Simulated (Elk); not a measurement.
# Collinear magnetic orders of HoBi with Elk

Aim: find out whether HoBi carries moments, and which collinear order costs least.

Main program and level: Elk 11.2.3 (patched build); PBE with U = 6.00 eV on Ho f; all-electron APW+lo, Dirac cores, scalar-relativistic bands.

Report form: the programs' logs are mostly left out.

## (1) The structure

It takes space group Fm-3m (No. 225, cubic). The conventional cell has a = 6.228 Å, b = 6.228 Å, c = 6.228 Å, α = 90.00°, β = 90.00°, γ = 90.00°. Ho has 6 Bi at 3.11 Å nearest. Nearest to Bi lie 6 Ho at 3.11 Å. Farther neighbours are not listed.

Coordinates:

```cif
data_structure
_symmetry_space_group_name_H-M 'Fm-3m'
_symmetry_Int_Tables_number 225
_cell_length_a 6.2280
_cell_length_b 6.2280
_cell_length_c 6.2280
_cell_angle_alpha 90.000
_cell_angle_beta 90.000
_cell_angle_gamma 90.000
_cell_volume 241.57
loop_
_atom_site_label
_atom_site_type_symbol
_atom_site_symmetry_multiplicity
_atom_site_Wyckoff_symbol
_atom_site_fract_x
_atom_site_fract_y
_atom_site_fract_z
_atom_site_occupancy
Ho1 Ho 4 a 0.00000 0.00000 0.00000 1
Bi1 Bi 4 b 0.50000 0.00000 0.00000 1
```

## (2) Start 1: ferro +

Parallel moments need no larger cell; this start tests for a ferromagnetic state only. A Hubbard term is added for the open shell, at a value in common use.

The last three numbers of an atom's line are a seed field in its sphere. It points against the wanted moment and shrinks by the factor reducebf each loop.

elk.in reads:

```
tasks
  0

xctype
  20

rgkmax
  7.0

nempty
  8

swidth
  0.005512

reducebf
  0.6

epsengy
  1e-05

maxscl
  100

lmaxi
  3

spinpol
  .true.

sppath
  './'

avec
  0.00000000000 5.88460715208 5.88460715208
  5.88460715208 0.00000000000 5.88460715208
  5.88460715208 5.88460715208 0.00000000000

atoms
  2
  'Ho.in'
  1
  0.0000000000 0.0000000000 0.0000000000   0.000000 0.000000 -0.400000
  'Bi.in'
  1
  0.5000000000 0.5000000000 0.5000000000   0.000000 0.000000 0.000000

ngridk
  10 10 10

dft+u
  1 1
  1 3 0.220496 0.000000
```

The run is started by

```console
> OMP_NUM_THREADS=4 elk
```

Elapsed: 3 min, on 4 threads of Arm Neoverse V1, shared host; peak memory 0.42 GiB.

Read from the output:

* density of states at the Fermi level: 0.4977 states/eV/cell
* moment between the spheres: 0.02560 μB
* magnetization: 3.968 μB
* final state: ferromagnetic
* largest moment: 3.972 μB

After 34 cycles the largest moment stands at 3.97 μB.

## (3) Order 2, typed as antiferro q=(0,1/2,1/2) +-

An opposed order shows whether the pairs that it reverses prefer unlike signs.

This order needs a doubled cell of 4 atoms. Its mesh is chosen so that both cells sample the same points.

elk.in reads:

```
tasks
  0

xctype
  20

rgkmax
  7.0

nempty
  8

swidth
  0.005512

reducebf
  0.6

epsengy
  1e-05

maxscl
  100

lmaxi
  3

spinpol
  .true.

sppath
  './'

avec
  0.00000000000 5.88460715208 5.88460715208
  11.76921430417 0.00000000000 11.76921430417
  11.76921430417 5.88460715208 5.88460715208

atoms
  2
  'Ho.in'
  2
  0.0000000000 0.0000000000 0.0000000000   0.000000 0.000000 -0.400000
  0.0000000000 0.5000000000 0.0000000000   0.000000 0.000000 0.400000
  'Bi.in'
  2
  0.5000000000 0.0000000000 0.5000000000   0.000000 0.000000 0.000000
  0.5000000000 0.5000000000 0.5000000000   0.000000 0.000000 0.000000

ngridk
  10 5 10

dft+u
  1 1
  1 3 0.220496 0.000000
```

The run is started by

```console
> OMP_NUM_THREADS=4 elk
```

Wall time 18 min (4 threads); peak memory 0.69 GiB.

Spin moment in the muffin-tin sphere by atom:

| atom | spin moment in the muffin-tin sphere (μB) |
| --- | --- |
| Ho1 | 3.95 |
| Ho2 | -3.95 |
| Bi3 | 0.01 |
| Bi4 | -0.01 |

This step gave:

```
density of states at the Fermi level : 1.403 states/eV/cell
moment between the spheres           : 0 μB
magnetization                        : 0 μB
final state                          : antiferromagnetic
```

It lies 182 meV a seeded atom over the first start, and its largest moment is 3.95 μB against 3.97 μB.

## (4) Order 3, typed as no spin polarisation

This run holds no moments, which gives a state to set the others against.

elk.in reads:

```
tasks
  0

xctype
  20

rgkmax
  7.0

nempty
  8

swidth
  0.005512

epsengy
  1e-05

maxscl
  100

lmaxi
  3

sppath
  './'

avec
  0.00000000000 5.88460715208 5.88460715208
  5.88460715208 0.00000000000 5.88460715208
  5.88460715208 5.88460715208 0.00000000000

atoms
  2
  'Ho.in'
  1
  0.0000000000 0.0000000000 0.0000000000   0.000000 0.000000 0.000000
  'Bi.in'
  1
  0.5000000000 0.5000000000 0.5000000000   0.000000 0.000000 0.000000

ngridk
  10 10 10

dft+u
  1 1
  1 3 0.220496 0.000000
```

The run is started by

```console
> OMP_NUM_THREADS=4 elk
```

Run time: 2.2 min. Hardware: 4 threads; peak memory 0.23 GiB.

The run stopped without converging, so none of its numbers is a property of the system.

The energy still jumps by eV from cycle to cycle: the cycles are not settling, and other mixing or another start is needed.

After 100 loops the RMS change of the potential stands at 3e+00 Ha, and it does not fall steadily.

## (5) The states side by side

These are free energies at a smearing of 0.15 eV, so its entropy term is in the differences. They are divided by the number of seeded atoms, so that cells of unlike size compare. Wavevectors q in the names are fractions of the reciprocal vectors of the first run's cell.

Orders:

| start | final state | typed order kept | energy over the lowest (meV a seeded atom) | largest sphere moment (μB) | net moment (μB a primitive cell) | DOS at the Fermi level (states/eV a primitive cell) | mesh matched | CPU time (s) |
| --- | --- | --- | --- | --- | --- | --- | --- | --- |
| ferro + | ferromagnetic | yes | 0 | 3.972 | 3.968 | 0.4977 | yes | 691.5 |
| antiferro q=(0,1/2,1/2) +- | antiferromagnetic | yes | 181.9 | 3.947 | 0 | 0.7015 | yes | 4232 |

## (6) Summary of results

```yaml
moments_largest_by_run: 3.97, 3.95 μB
spread_of_the_energies: 182 meV a seeded atom
```

What this shows: No order can be named lowest. Under a U these runs may have ended in unlike orbital states: their energies lie far apart for exchange between like ions, or the runs differ in kind. The occupations were not compared, so the differences can't be taken as exchange energies. Open f shells have many stationary orbital fillings, so the state need not be the lowest, and spin-only moments miss the orbital part.

[Logs and program files are shortened in this print: banners, set-up blocks, solver, clock and traceback lines can be left out without a mark of their own.]

[Logs are printed without paths, hosts, clocks, repeated set-up lines and the standing remarks that a program may print on its own settings, such as how far it seeks lower states.]

[Hosts, paths, dates, database ids (printed as entryN), source tags and the programs' standing remarks are cut or masked in the printed files.]

[Where a cell is said to come from a database of computed structures, the database is the Materials Project.]
